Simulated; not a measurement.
# V_N (site 1) (0) in a 120-atom cell of Be3N2 (P6_3/mmc), part 2 of 3

Wanted: the geometry of V_N (site 1) at charge 0 in Be3N2 (P6_3/mmc), and the states that it brings. We take a cell of 120 host atoms with 1 N taken out.

Plane-wave PAW DFT, PBEsol and r2SCAN; relaxation and single points of a defect supercell.

So far: The structure; Relaxing the atoms, PBEsol.

**3. Single point**

Level of this step: plane-wave PAW DFT, PBEsol; single point of a neutral defect supercell on the structure relaxed with PBEsol.

The relaxed structure is kept and the sampling changed to a 2×2×2 shifted mesh. This run also reports how far each state near the gap is spread, and the spin density at the nuclei.

The sampling is now a 2×2×2 shifted mesh.

Contents of q0_M1.point/input.yaml:

```yaml
crystal:
  checkpoint: "../q0_M1.relax.run"
  host: checkpoint
basis:
  ecutwfc: 420
  xc_grid: 2
hamiltonian:
  xc: pbesol
kpoints:
  mp_grid: { grid: [2, 2, 2], shift: [0.5, 0.5, 0.5] }
magnetization:
  spin_polarized: true
  initial_magnetization: 1
  spin_locking: { lock_magnetization: hard }
scf:
  occupations: { method: fermi_dirac, width: 0.01 }
  max_iter: 100
output:
  forces: true
  eigenvalues: true
  charged_corrections:
    epsilon: [4.54, 4.54, 5.47]
    static_epsilon: [11.71, 11.71, 32.82]
    defect_position: [0.5, 0.5, 0.5]
  eigenstates: { localisation: true }
  populations: true
  efg: {}
checkpoint:
  read: "../q0_M1.relax.run"
  write: "../q0_M1.point.run"
  compress: false
  write_wavefunctions: false
  write_every: 100000
```

Command:

```sh
dft run input.yaml --threads 4 --pin off --max-ram 7536MiB --backend cpu --events-out ev --progress --plain --runs-dir out
```

Numbers of over 12 decimals in the logs are rounded to 6 here.

Output:

```text
[...]
crystal.checkpoint: the structure is that of <dir>, a `relax` run, at its step 12: its result, under pbesol at a charge of 0 e; 119 atoms read, 0 with a starting moment; crystal.structure_sha256 for this input is
[...]
Crystal: 119 atoms, lattice volume = 812.349 Å³
Basis set: ecut = 420 eV, 15933 PW (Γ), exchange–correlation on 144×144×144 points (8 copies of the dense FFT grid, shifted against one another)
Bands: 309, of which v1, the nominal top of the filled ones, is band 190 counted from 1 (189 counted from 0)
Symmetry: 1 space group operations
[...]
k-points: 4 of 8 (time reversal used)
[...]
Stability of the state it starts from, as read at its close in the collinear treatment: not read negative (Ritz values of 1 − χ₀K, real part plus size of imaginary part, from 1.2 to 2.2, by its mixing steps under no symmetry); [...]
Starting moments: Σ|m| = 1 μB on 119 of 119 sites; this step starts from the density that it was given
[...]
iter 1 solved again at ethr=6.43e-7 eV; its pass at ethr=3.10e-3 eV (dr2=2.44e-3 eV) is discarded
[...]
SCF iter   7: F=-24422.181732 eV  HF=-24422.181732 eV  |F-HF|=2.40e-10  |Δ(HF+E_count)|=   2.88e-9  Δρ=2.86e-7 (↑2.86e-7 ↓2.11e-7)  dr2=1.31e-9  dr2_m=1.51e-10  M=1.000 μB ∫|m|=1.050 μB  ethr=9.25e-12  ⟨swp⟩=3.0  Hψ=4419  notcnv=0
SCF 1 converged in 7 iterations: F = -24422.181732 eV  dr2 = 1.31e-9
[...]
SCF converged after 7 iterations
[...]
Magnetization: 1.0000 μB (190.0000 up, 189.0000 down)
Absolute magnetization: 1.0513 μB (∫|ρ↑−ρ↓|, with the PAW one-centre terms)
[...]
Per-site moments (μB) at R_I (Å): [(7.793422230651847e-5, 0.687963), (0.000112877, 0.688220), (7.782559693625927e-5, 0.687978), [... 116 left out ...]
Free energy (F): -24422.181732 eV
[...]
Internal energy: -24422.181732 eV  (E = F + TS)
E sigma→0 (E₀):  -24422.181732 eV
Fermi energy:    11.218666 (↑ 11.281699, ↓ 9.777725) eV
[...]
--- Forces (eV/Å), atoms counted from 1 ---
  atom   1  Be     0.00038228    -0.00122616     0.00512696
  atom   2  Be    -0.00041388     0.00384386     0.00602543
  [... 3 atoms left out ...]
  atom   6  Be     0.00053450     0.04982019    -0.05319767
  [... 35 atoms left out ...]
  atom  42  Be     0.04895517     0.00540171     0.00453684
  [... 11 atoms left out ...]
  atom  54  N      0.00162888    -0.00135156     0.00277312
  [... 15 atoms left out ...]
  atom  70  Be    -0.04897419     0.00488000     0.00808491
  [... 12 atoms left out ...]
  atom  83  N     -0.00147390     0.00107951    -0.00109264
  [... 10 atoms left out ...]
  atom  94  Be     0.04703560    -0.00815786     0.00614822
  atom  95  Be    -0.04504800    -0.00442875    -0.00750460
  [... 5 atoms left out ...]
  atom 101  Be     0.00188448    -0.04944212     0.05276545
  [... 1 atom left out ...]
  atom 103  Be    -0.00391225    -0.01931238     0.02808195
  [... 2 atoms left out ...]
  atom 106  Be    -0.00637734     0.02592842    -0.02813251
  [... 13 atoms left out ...]
  max |Σ_I F_I| component: 4.33e-5 eV/Å
--- PAW observables at the nuclei: V_zz in 10²¹ V/m², potentials from the cell's mean, atoms counted from 1 ---
  [... 10 lines on atoms farther from the defect left out ...]
  atom   6  Be V_zz =    -0.332347   η = 0.4519   by run symmetry: allowed
            electrostatic potential = -243.932796 V   contact ρ = 235.703845 e/Å³   contact ρ_s (e/Å³): all electrons +0.166446, valence +0.194155
  [... 70 lines on atoms farther from the defect left out ...]
  atom  42  Be V_zz =    -0.328491   η = 0.5394   by run symmetry: allowed
[...]
atom  54  N  V_zz =    -1.619394   η = 0.5488   by run symmetry: allowed
[...]
atom  70  Be V_zz =    -0.328178   η = 0.5504   by run symmetry: allowed
[...]
atom  83  N  V_zz =    -1.619703   η = 0.5496   by run symmetry: allowed
[...]
atom  94  Be V_zz =    -0.325505   η = 0.5524   by run symmetry: allowed
[...]
atom  95  Be V_zz =    -0.327397   η = 0.5418   by run symmetry: allowed
[...]
atom 101  Be V_zz =    -0.333213   η = 0.4509   by run symmetry: allowed
[...]
atom 103  Be V_zz =    +1.153910   η = 0.0092   by run symmetry: allowed
[...]
atom 106  Be V_zz =    +1.154191   η = 0.0082   by run symmetry: allowed
[...]
--- Band table (eV; the first three rows and the last of 8) ---
[...]
[... further k-points left out ...]
--- Löwdin populations: 119 sites ---
  site symbol       q [e]    m [muB]
     0     Be      0.5213     0.0001
     1     Be      0.5211     0.0001
  [... 3 atoms left out ...]
     5     Be      0.6567     0.0523
  [... 35 atoms left out ...]
    41     Be      0.6703     0.0475
  [... 11 atoms left out ...]
    53      N      6.7735     0.0013
  [... 15 atoms left out ...]
    69     Be      0.6697     0.0470
  [... 12 atoms left out ...]
    82      N      6.7735     0.0013
  [... 10 atoms left out ...]
    93     Be      0.6704     0.0471
    94     Be      0.6706     0.0475
  [... 5 atoms left out ...]
   100     Be      0.6553     0.0523
  [... 1 atom left out ...]
   102     Be      0.5437     0.0033
  [... 2 atoms left out ...]
   105     Be      0.5436     0.0033
  [... 13 atoms left out ...]
  spilling = 0.051797 (of n_electrons = 379.000000)
```

Wall time 4.5 min (4 threads of Arm Neoverse V1, shared host); peak memory 5.2 GiB.

Under PBEsol at a 2×2×2 shifted mesh the largest force component on this structure is 0.05 eV/Å.

States next to the filling edge at the first k-point, on the run's own zero (eigenstates.tsv). The participation number counts the atoms that a state is spread over, of 119; bands count from 0.

```csv
spin,band,energy (eV),occupation,participation,largest share on,share
down,183,7.141,1.00,51.1,N117,0.04
down,184,7.193,1.00,61.1,N26,0.04
down,185,7.213,1.00,67.4,N25,0.02
down,186,7.232,1.00,58.1,N88,0.03
down,187,7.497,1.00,61.9,N26,0.03
down,188,8.124,1.00,22.9,Be94,0.08
down,189,11.429,0.00,24.1,Be101,0.08
down,190,11.888,0.00,22.9,Be6,0.09
down,191,12.022,0.00,27.7,Be94,0.08
down,192,12.215,0.00,84.2,Be108,0.02
down,193,12.219,0.00,107.2,Be96,0.01
up,184,7.183,1.00,60.6,N26,0.04
up,185,7.207,1.00,67.7,N53,0.02
up,186,7.228,1.00,57.7,N88,0.03
up,187,7.492,1.00,61.7,N26,0.03
up,188,7.871,1.00,26.2,Be94,0.07
up,189,10.861,1.00,17.9,Be101,0.10
up,190,11.765,0.00,21.9,Be6,0.09
up,191,11.912,0.00,21.3,Be94,0.10
up,192,12.182,0.00,107.5,Be96,0.01
up,193,12.201,0.00,85.4,Be107,0.02
up,194,12.468,0.00,76.8,Be47,0.03
```

Under PBEsol at the first k-point of a 2×2×2 shifted mesh, the highest filled state is spin up, spread over 18 of 119 atoms, and the lowest empty one, 0.57 eV above it, is spin down, spread over 24 of 119 atoms.

Löwdin populations of the atoms near the centre, and their excess over far atoms of the same element, which can also hold differences between inequivalent host sites (the log counts sites from 0):

```csv
atom,distance from the centre (Å),electrons,excess
Be70,1.85,0.670,0.149
Be42,1.85,0.670,0.150
Be95,1.85,0.671,0.150
Be94,1.85,0.670,0.150
Be6,1.91,0.657,0.136
Be101,1.92,0.655,0.135
Be103,2.32,0.544,0.023
Be106,2.33,0.544,0.023
```

The atoms' spheres hold 0.31 of the 1 μB, none over 0.03 μB.

Contact couplings A = (2/3) μ0 ge μB gN μN ρs / (2S h), for each element's most abundant magnetic isotope:

```csv
atom,isotope,distance from the centre (Å),contact spin density (e/Å³),A (MHz)
Be6,9Be,1.91,0.166,-15.5
Be101,9Be,1.92,0.166,-15.5
N23,14N,2.89,0.269,12.9
N24,14N,2.88,0.269,12.9
N112,14N,2.89,0.267,12.8
N113,14N,2.89,0.267,12.8
Be42,9Be,1.85,0.127,-11.8
Be95,9Be,1.85,0.127,-11.8
Be70,9Be,1.85,0.126,-11.7
Be94,9Be,1.85,0.125,-11.7
```

**4. Single point on the relaxed structure, r2SCAN**

r2SCAN on the same structure is run to see how far the result rests on the functional, though not on the errors that semilocal functionals share; the sampling changes too, to one point at (¼, ¼, ¼), so differences hold both changes.

The sampling is now one point at (¼, ¼, ¼).

Contents of q0_M1.r2scan/input.yaml:

```yaml
crystal:
  checkpoint: "../q0_M1.relax.run"
  host: checkpoint
basis:
  ecutwfc: 500
  xc_grid: 2
hamiltonian:
  xc: r2scan
kpoints:
  mp_grid: { grid: [1, 1, 1], shift: [0.25, 0.25, 0.25] }
magnetization:
  spin_polarized: true
  initial_magnetization: 1
  spin_locking: { lock_magnetization: hard }
scf:
  occupations: { method: fermi_dirac, width: 0.01 }
  max_iter: 100
output:
  forces: true
  eigenvalues: true
  charged_corrections:
    epsilon: [4.54, 4.54, 5.47]
    static_epsilon: [11.71, 11.71, 32.82]
    defect_position: [0.5, 0.5, 0.5]
checkpoint:
  write: "../q0_M1.r2scan.run"
  compress: false
  write_wavefunctions: false
  write_every: 100000
```

Output:

```text
[...]
Warning: This run holds its total moment fixed (magnetization.spin_locking.lock_magnetization: hard) and mixes its density by anderson or broyden (scf.mixing.algorithm, typed or taken by auto). [...]
[...]
Crystal: 119 atoms, lattice volume = 812.349 Å³
Basis set: ecut = 500 eV, 20549 PW (Γ), exchange–correlation on 144×144×144 points (8 copies of the dense FFT grid, shifted against one another)
Bands: 309, of which v1, the nominal top of the filled ones, is band 190 counted from 1 (189 counted from 0)
Symmetry: 1 space group operations
[...]
k-points: 1
[...]
Starting moments: Σ|m| = 1 μB on 119 of 119 sites
[...]
--- Forces (eV/Å), atoms counted from 1 ---
  atom   1  Be    -0.00395109    -0.00067824    -0.00321639
  atom   2  Be    -0.00056905     0.00379593    -0.00490078
  [... 3 atoms left out ...]
  atom   6  Be     0.00046125     0.10096320    -0.12553398
  [... 35 atoms left out ...]
  atom  42  Be     0.10413324    -0.00298513     0.03464380
  [... 11 atoms left out ...]
  atom  54  N     -0.03371881    -0.00168816     0.00455834
  [... 15 atoms left out ...]
  atom  70  Be    -0.10416690    -0.00384740     0.03835228
  [... 12 atoms left out ...]
  atom  83  N      0.03408017     0.00091101    -0.00173269
  [... 10 atoms left out ...]
  atom  94  Be     0.10287501     0.00146963    -0.02323625
  atom  95  Be    -0.10086115     0.00469347    -0.03753131
  [... 5 atoms left out ...]
  atom 101  Be     0.00229234    -0.10168919     0.12543153
  [... 1 atom left out ...]
  atom 103  Be    -0.00403704    -0.02049470     0.08401089
  [... 2 atoms left out ...]
  atom 106  Be    -0.00669375     0.02728816    -0.08425618
  [... 13 atoms left out ...]
  max |Σ_I F_I| component: 2.26e-2 eV/Å
--- Band table (eV) ---
[...]
[key lines of the parts left out:]
SCF converged after 15 iterations
Magnetization: 1.0000 μB (190.0000 up, 189.0000 down)
Free energy (F): -24942.698201 eV
Fermi energy:    11.505476 (↑ 11.551617, ↓ 10.149876) eV
```

The job ended after 2 min (4 threads; peak memory 3.5 GiB; 7.8 min of CPU time).

Under r2SCAN at one point at (¼, ¼, ¼) the largest force component on this structure is 0.13 eV/Å, so it isn't at rest in these settings. Filled and empty levels lie 1.28 eV apart, against 0.56 eV under PBEsol at the same k-points.

The atoms' spheres hold 0.32 of the 1 μB, none over 0.04 μB.

(Continued in part 3 of 3.)

[Logs are printed without paths, hosts, clocks, repeated set-up lines and the standing remarks that a program may print on its own settings, such as how far it seeks lower states.]

[Hosts, paths, dates, database ids (printed as entryN), source tags and the programs' standing remarks are cut or masked in the printed files.]

[A defect's name tells the site on which it was built; relaxed atoms can leave that site.]

[For some hosts the program warned that the k-mesh of the response run may be too coarse for force constants and the static dielectric constant; such warnings are not shown here.]
